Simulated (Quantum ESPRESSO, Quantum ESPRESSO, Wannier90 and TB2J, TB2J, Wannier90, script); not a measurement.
## MnPd: do exchange couplings predict the energies of magnetic orders?

Aim: exchange couplings of MnPd from a Wannier model, and a test of them on the energies of other orders.

Method: PBE, plane waves, collinear spins, in Quantum ESPRESSO, Wannier90 and TB2J.

In doubt: a PseudoDojo file used here is known to give poor structures and forces, which bears on pressures, cells, forces and phonons.

### 1. Set-up

Symmetry: Pm-3m, No. 221, cubic system. The conventional cell has a = 3.110 Å, b = 3.110 Å, c = 3.110 Å, α = 90.00°, β = 90.00°, γ = 90.00°. Mn has 8 Pd at 2.69 Å nearest. Nearest to Pd lie 8 Mn at 2.69 Å. Farther neighbours are not listed.

The cell is taken from the Materials Project. The cell comes from a database of computed structures and need not be a phase that has been made.

### 2. Self-consistent run

Isotropic couplings come from the two spin channels of a collinear state, so this run has no spin–orbit coupling. It also sets the energy scale for the windows.

Starting order: parallel moments.

File scf.in:

```
&control
  calculation = 'scf', prefix = 'w', outdir = './tmp', pseudo_dir = './pseudo'
/
&system
  ibrav = 0, nat = 2, ntyp = 2
  ecutwfc = 82
  occupations = 'smearing', smearing = 'mv', degauss = 0.009996
  nbnd = 29
  nspin = 2
  starting_magnetization(1) = 0.350
/
&electrons
  conv_thr = 1e-09, mixing_beta = 0.2, mixing_mode = 'plain', electron_maxstep = 100
/
CELL_PARAMETERS angstrom
 3.11012508 0.00000000 0.00000000
 0.00000000 3.11012508 0.00000000
 0.00000000 0.00000000 3.11012508
ATOMIC_SPECIES
 Mn 1.0 Mn.upf
 Pd 1.0 Pd.upf
ATOMIC_POSITIONS crystal
 Mn 0.00000000 0.00000000 0.00000000
 Pd 0.50000000 0.50000000 0.50000000
K_POINTS automatic
 7 7 7 0 0 0
```

Command:

```console
$ OMP_NUM_THREADS=1 mpirun -n 4 pw.x -nk 4 -in scf.in > scf.out
```

Numbers of over 12 decimals in the logs are rounded to 6 here.

Log:

```text
[excerpt: banner, timings and solver notes left out]
Program PWSCF v.7.5 starts
     bravais-lattice index     =            0
     lattice parameter (alat)  =       5.8773  a.u.
     unit-cell volume          =     203.0160 (a.u.)^3
     number of atoms/cell      =            2
     number of atomic types    =            2
     number of electrons       =        33.00
     number of Kohn-Sham states=           29
     kinetic-energy cutoff     =      82.0000  Ry
     charge density cutoff     =     328.0000  Ry
     scf convergence threshold =      1.0E-09
     mixing beta               =       0.2000
     number of iterations used =            8  plain     mixing
     Exchange-correlation= PBE
                           (   1   4   3   4   0   0   0)
     celldm(1)=   5.877285  celldm(2)=   0.000000  celldm(3)=   0.000000
     celldm(4)=   0.000000  celldm(5)=   0.000000  celldm(6)=   0.000000
     crystal axes: (cart. coord. in units of alat)
               a(1) = (   1.000000   0.000000   0.000000 )
               a(2) = (   0.000000   1.000000   0.000000 )
               a(3) = (   0.000000   0.000000   1.000000 )
     reciprocal axes: (cart. coord. in units 2 pi/alat)
               b(1) = (  1.000000  0.000000  0.000000 )
               b(2) = (  0.000000  1.000000  0.000000 )
               b(3) = (  0.000000  0.000000  1.000000 )
     PseudoPot. # 1 for Mn read from file:
     ./pseudo/Mn.upf
     Pseudo is Norm-conserving + core correction, Zval = 15.0
     Generated using ONCVPSP code by D. R. Hamann
     PseudoPot. # 2 for Pd read from file:
     ./pseudo/Pd.upf
     Pseudo is Norm-conserving + core correction, Zval = 18.0
     Generated using ONCVPSP code by D. R. Hamann
     atomic species   valence    mass     pseudopotential
     Mn               15.00     1.00000     Mn( 1.00)
     Pd               18.00     1.00000     Pd( 1.00)
     Starting magnetic structure
     atomic species   magnetization
     Mn              0.350
     Pd              0.000
     48 Sym. Ops., with inversion, found
   Cartesian axes
     site n.     atom                  positions (alat units)
         1        Mn     tau(   1) = (   0.0000000   0.0000000   0.0000000  )
         2        Pd     tau(   2) = (   0.5000000   0.5000000   0.5000000  )
     number of k points=    20  Marzari-Vanderbilt smearing, width (Ry)=  0.0100
[... cut ...]
          k = 0.2857 0.2857 0.2857 (  2533 PWs)   bands (ev):
   -67.2236 -59.7959 -32.9700 -32.9695 -32.9695 -28.4410 -28.4410 -28.4410
    12.8274  13.7166  13.7166  14.3752  14.3752  14.5360  18.2661  18.2661
    19.2647  19.2647  19.7673  24.2712  24.2712  25.4304  30.6121  30.6121
    31.0985  36.2209  38.8070  38.8070  40.5152
          k = 0.2857 0.2857 0.4286 (  2537 PWs)   bands (ev):
   -67.2225 -59.7950 -32.9895 -32.9688 -32.9665 -28.4542 -28.4419 -28.4388
    12.9011  13.4868  13.7232  14.3898  14.4242  15.9226  17.4916  18.0615
    19.2060  19.6937  20.6913  22.1231  26.2085  26.2407  28.1216  28.3439
    31.8465  33.7652  39.8043  40.8305  41.6236
          k = 0.2857 0.4286 0.4286 (  2542 PWs)   bands (ev):
   -67.2214 -59.7941 -32.9874 -32.9873 -32.9650 -28.4536 -28.4535 -28.4404
    12.8021  13.4331  13.4491  14.3642  15.6130  16.2911  17.2984  17.6096
    19.5003  19.8964  21.6781  22.6555  24.6422  25.8640  27.3967  29.3339
    29.3803  31.2891  41.6033  42.1740  43.9067
          k = 0.4286 0.4286 0.4286 (  2527 PWs)   bands (ev):
   -67.2203 -59.7931 -32.9847 -32.9840 -32.9840 -28.4547 -28.4547 -28.4538
    13.0407  13.1690  13.1690  15.6019  15.6019  16.3049  17.0919  17.0919
    19.9204  19.9204  23.1360  24.7538  24.7538  25.3882  26.6204  27.0619
    27.0619  28.8593  44.8712  44.8712  45.1477
     the Fermi energy is    17.4733 ev
!    total energy              =    -488.84920294 Ry
     estimated scf accuracy    <          2.8E-10 Ry
     smearing contrib. (-TS)   =      -0.00044577 Ry
     internal energy E=F+TS    =    -488.84875717 Ry
     The total energy is F=E-TS. E is the sum of the following terms:
     one-electron contribution =    -180.28097778 Ry
     hartree contribution      =     109.23007014 Ry
     xc contribution           =     -79.08331201 Ry
     ewald contribution        =    -338.71453751 Ry
     total magnetization       =     4.54 Bohr mag/cell
     absolute magnetization    =     4.61 Bohr mag/cell
     convergence has been achieved in  15 iterations
     XML data file, charge density, pseudopotentials, collected wavefunctions
     Called by init_run:
     Called by electrons:
     Called by c_bands:
     Called by *egterg:
     Called by h_psi:
                                        0.00s GPU  (     446 calls)
     General routines
     Parallel routines
=------------------------------------------------------------------------------=
   JOB DONE.
=------------------------------------------------------------------------------=
=------------------------------------------------------------------------------=
   JOB DONE.
=------------------------------------------------------------------------------=
```

Run time: 15 s. Hardware: 4 MPI ranks of Arm Neoverse V1, shared host.

Numbers from this step:

```
Fermi energy           : 17.47 eV
magnetization          : 4.54 μB
absolute magnetization : 4.61 μB
```

Spin moment in the sphere by atom:

| atom | spin moment in the sphere (μB) |
| --- | --- |
| Mn1 | 4.00 |
| Pd2 | 0.40 |

The run ends ferromagnetic, in the typed pattern.

### 3. States on the Wannier mesh

This interface needs every point of a uniform mesh, without symmetry, and many empty states for the outer window.

File nscf.in:

```
&control
  calculation = 'nscf', prefix = 'w', outdir = './tmp', pseudo_dir = './pseudo', verbosity = 'low'
/
&system
  ibrav = 0, nat = 2, ntyp = 2
  ecutwfc = 82
  occupations = 'smearing', smearing = 'mv', degauss = 0.009996
  nbnd = 46
  nspin = 2
  starting_magnetization(1) = 0.350
  nosym = .true., noinv = .true.
/
&electrons
  conv_thr = 1e-09, mixing_beta = 0.2, mixing_mode = 'plain', electron_maxstep = 100, diago_full_acc = .true.
/
CELL_PARAMETERS angstrom
 3.11012508 0.00000000 0.00000000
 0.00000000 3.11012508 0.00000000
 0.00000000 0.00000000 3.11012508
ATOMIC_SPECIES
 Mn 1.0 Mn.upf
 Pd 1.0 Pd.upf
ATOMIC_POSITIONS crystal
 Mn 0.00000000 0.00000000 0.00000000
 Pd 0.50000000 0.50000000 0.50000000
K_POINTS crystal
125
 0.0000000000 0.0000000000 0.0000000000 0.00800000
 0.0000000000 0.0000000000 0.2000000000 0.00800000
 0.0000000000 0.0000000000 0.4000000000 0.00800000
 ... (the rest of the uniform mesh)
```

Command:

```console
$ OMP_NUM_THREADS=1 mpirun -n 4 pw.x -nk 4 -in nscf.in > nscf.out
```

Log:

```text
[excerpt: banner, timings and solver notes left out]
[banner, memory and clock lines left out]
     bravais-lattice index     =            0
     lattice parameter (alat)  =       5.8773  a.u.
     unit-cell volume          =     203.0160 (a.u.)^3
     number of atoms/cell      =            2
     number of atomic types    =            2
     number of electrons       =        33.00
     number of Kohn-Sham states=           46
     kinetic-energy cutoff     =      82.0000  Ry
     charge density cutoff     =     328.0000  Ry
[...]
new r_m :   0.3572 (alat units)  2.0996 (a.u.) for type    2
     The potential is recalculated from file :
     ./tmp/w.save/charge-density
     Starting wfcs are   19 randomized atomic wfcs +   27 random wfcs
     Band Structure Calculation
     End of band structure calculation
     Number of k-points >= 100: set verbosity='high' to print the bands.
     the Fermi energy is    17.6586 ev
     (compare with:    17.4733 eV, computed in scf)
     XML data file, pseudopotentials, collected wavefunctions
                                        0.00s GPU  (    2229 calls)
                                        0.00s GPU  (    2229 calls)
```

Wall time 76 s (4 MPI ranks); 5.1 min of CPU time.

### 4. The interface to Wannier90, spin up

Overlaps and projections are written for Wannier90; the same call with spin_component = 'down' serves the other channel.

File pw2wan.in:

```
&inputpp
  outdir = './tmp', prefix = 'w', seedname = 'w_up'
  write_mmn = .true., write_amn = .true., spin_component = 'up'
/
```

Command:

```console
$ OMP_NUM_THREADS=1 mpirun -n 4 pw2wannier90.x -in pw2wan.in > pw2wannier90_up.out
```

Log:

```text
[excerpt: banner, timings and solver notes left out]
[banner, memory and clock lines left out]
     Reading nscf_save data
     ./tmp/w.save/
     IMPORTANT: XC functional enforced from input :
     Exchange-correlation= PBE
                           (   1   4   3   4   0   0   0)
     Any further DFT definition will be discarded
     Please, verify this is what you really want
     Reading collected, re-writing distributed wavefunctions
      Spin CASE ( up )
  Wannier mode is: standalone
  -----------------
  *** Reading nnkp
  -----------------
[...]
[... cut ...]
    0.500000    0.500000    0.500000  2  4  1    1.000000
    0.500000    0.500000    0.500000  2  5  1    1.000000
  Reading data about k-point neighbours
  All neighbours are found
  Opening pp-files
  *** Compute  A projections
  Number of local k points =      250
  AMN calculated
  ---------------
  *** Compute  M
  ---------------
  Number of local k points =      250
  MMN calculated
  *** Orbital terms are not computed
  *** SHC terms are not computed
  ----------------
  *** Write bands
  ----------------
  *** Plot info is not printed
  *** Parity info is not printed
  ------------
  *** Stop pp
  ------------
     Internal routines:
     Internal routines:
```

The job ended after 20 s (4 MPI ranks; 79 s of CPU time).

### 5. Wannier90, spin up

The subspace is chosen for smoothness across the zone with the frozen states kept; with no localisation steps the functions are the projections of the trial orbitals on that subspace.

File w_up.win:

```
num_wann = 18
num_bands = 38
exclude_bands = 1-8
dis_win_max = 60.89
dis_froz_max = 20.47
dis_num_iter = 100
dis_conv_tol = 1e-7
dis_mix_ratio = 0.8
num_iter = 0
conv_tol = 1e-6
conv_window = 4
num_print_cycles = 50
guiding_centres = true
write_hr = true
write_xyz = true
begin projections
f=0.000000,0.000000,0.000000:s;p;d
f=0.500000,0.500000,0.500000:s;p;d
end projections
begin unit_cell_cart
ang
 3.11012508 0.00000000 0.00000000
 0.00000000 3.11012508 0.00000000
 0.00000000 0.00000000 3.11012508
end unit_cell_cart
begin atoms_frac
Mn 0.00000000 0.00000000 0.00000000
Pd 0.50000000 0.50000000 0.50000000
end atoms_frac
mp_grid = 5 5 5
begin kpoints
 0.0000000000 0.0000000000 0.0000000000
 0.0000000000 0.0000000000 0.2000000000
 0.0000000000 0.0000000000 0.4000000000
 ... (the rest of the uniform mesh)
end kpoints
```

Command:

```console
$ OMP_NUM_THREADS=1 mpirun -n 4 wannier90.x w_up > wannier90_up.out
```

Log:

```text
[excerpt: banners, tables of k-points and intermediate centres left out]
                                    SYSTEM
                                    ------
                              Lattice Vectors (Ang)
                    a_1     3.110125   0.000000   0.000000
                    a_2     0.000000   3.110125   0.000000
                    a_3     0.000000   0.000000   3.110125
                   Unit Cell Volume:      30.08386  (Ang^3)
                        Reciprocal-Space Vectors (Ang^-1)
                    b_1     2.020236   0.000000   0.000000
[...]
 All done: wannier90 exiting
```

Numbers from this step:

```
gauge-invariant spread : 11.93 Å²
diagonal spread        : 0 Å²
off-diagonal spread    : 9.046 Å²
total spread           : 20.98 Å²
```

Interpolated by postw90 (geninterp) along a path through the zone, the model misses the run's bands near the Fermi energy by 18 meV r.m.s. (64 meV at most).

### 6. Wannier90, spin down

w_dn.win is the same file as w_up.win; the overlaps are those of the other spin channel.

Command:

```console
$ OMP_NUM_THREADS=1 mpirun -n 4 wannier90.x w_dn > wannier90_dn.out
```

Log:

```text
[excerpt: banners, tables of k-points and intermediate centres left out]
                                    SYSTEM
                                    ------
                              Lattice Vectors (Ang)
                    a_1     3.110125   0.000000   0.000000
                    a_2     0.000000   3.110125   0.000000
                    a_3     0.000000   0.000000   3.110125
                   Unit Cell Volume:      30.08386  (Ang^3)
                        Reciprocal-Space Vectors (Ang^-1)
                    b_1     2.020236   0.000000   0.000000
[...]
 All done: wannier90 exiting
```

Numbers from this step:

```
gauge-invariant spread : 12.29 Å²
diagonal spread        : 0 Å²
off-diagonal spread    : 9.395 Å²
total spread           : 21.68 Å²
```

Interpolated by postw90 (geninterp) along a path through the zone, the model misses the run's bands near the Fermi energy by 9.6 meV r.m.s. (50 meV at most).

### 7. Couplings by TB2J, mesh 7×7×7

TB2J builds Green's functions from the two spin models and rotates the on-site exchange splitting of each magnetic atom.

Command:

```console
$ OMP_NUM_THREADS=1 wann2J.py --posfile POSCAR --efermi 17.4733 --kmesh 7 7 7 --elements Mn --prefix_up w_up --prefix_down w_dn --emin -9.4 --nz 60 --rcut 8 --np 1 --output_path TB2J_results > tb2j.out
```

Log:

```text
TB2J version 0.9.22
Copyright (C) 2018-2026  TB2J group.
This software is distributed with the 2-Clause BSD License, without any warranty. For more details, see the LICENSE file delivered with this software.
Reading atomic structure from file ./POSCAR.
Reading Wannier90 hamiltonian: spin up.
Reading Wannier90 hamiltonian: spin down.
Starting to calculate exchange.
Using CPU for calculation.
starting to prepare eigenvalues and eigenvectors for 343 k-points...
Finished preparing eigenvalues and eigenvectors.
starting to prepare eigenvalues and eigenvectors for 343 k-points...
Finished preparing eigenvalues and eigenvectors.
A gap is found at -8.707777, set emin to it.
Green's function Calculation started.
All calculation finished. The results are in TB2J_results directory.
```

The first shells (meV; mean, least and largest); the sums below use all pairs:

| pair | distance (Å) | pairs | mean | least | largest |
| --- | --- | --- | --- | --- | --- |
| Mn-Mn | 3.110 | 6 | -8.95 | -8.95 | -8.95 |
| Mn-Mn | 4.398 | 12 | -0.763 | -0.771 | -0.755 |
| Mn-Mn | 5.387 | 8 | 0.476 | 0.473 | 0.479 |
| Mn-Mn | 6.220 | 6 | 0.501 | 0.499 | 0.502 |
| Mn-Mn | 6.954 | 24 | -0.394 | -0.396 | -0.391 |

A run on the coarser mesh 5×5×5 gave -7.39 meV for the first shell, so the couplings aren't converged in the mesh.

[end of part 1 of 2]

[Logs and program files are shortened in this print: banners, set-up blocks, solver, clock and traceback lines can be left out without a mark of their own.]

[Logs are printed without paths, hosts, clocks, repeated set-up lines and the standing remarks that a program may print on its own settings, such as how far it seeks lower states.]

[Hosts, paths, dates, database ids (printed as entryN), source tags and the programs' standing remarks are cut or masked in the printed files.]

[Where a cell is said to come from a database of computed structures, the database is the Materials Project.]

[Lattice constants of own cells that a recipe calls measured were typed without a cited source.]
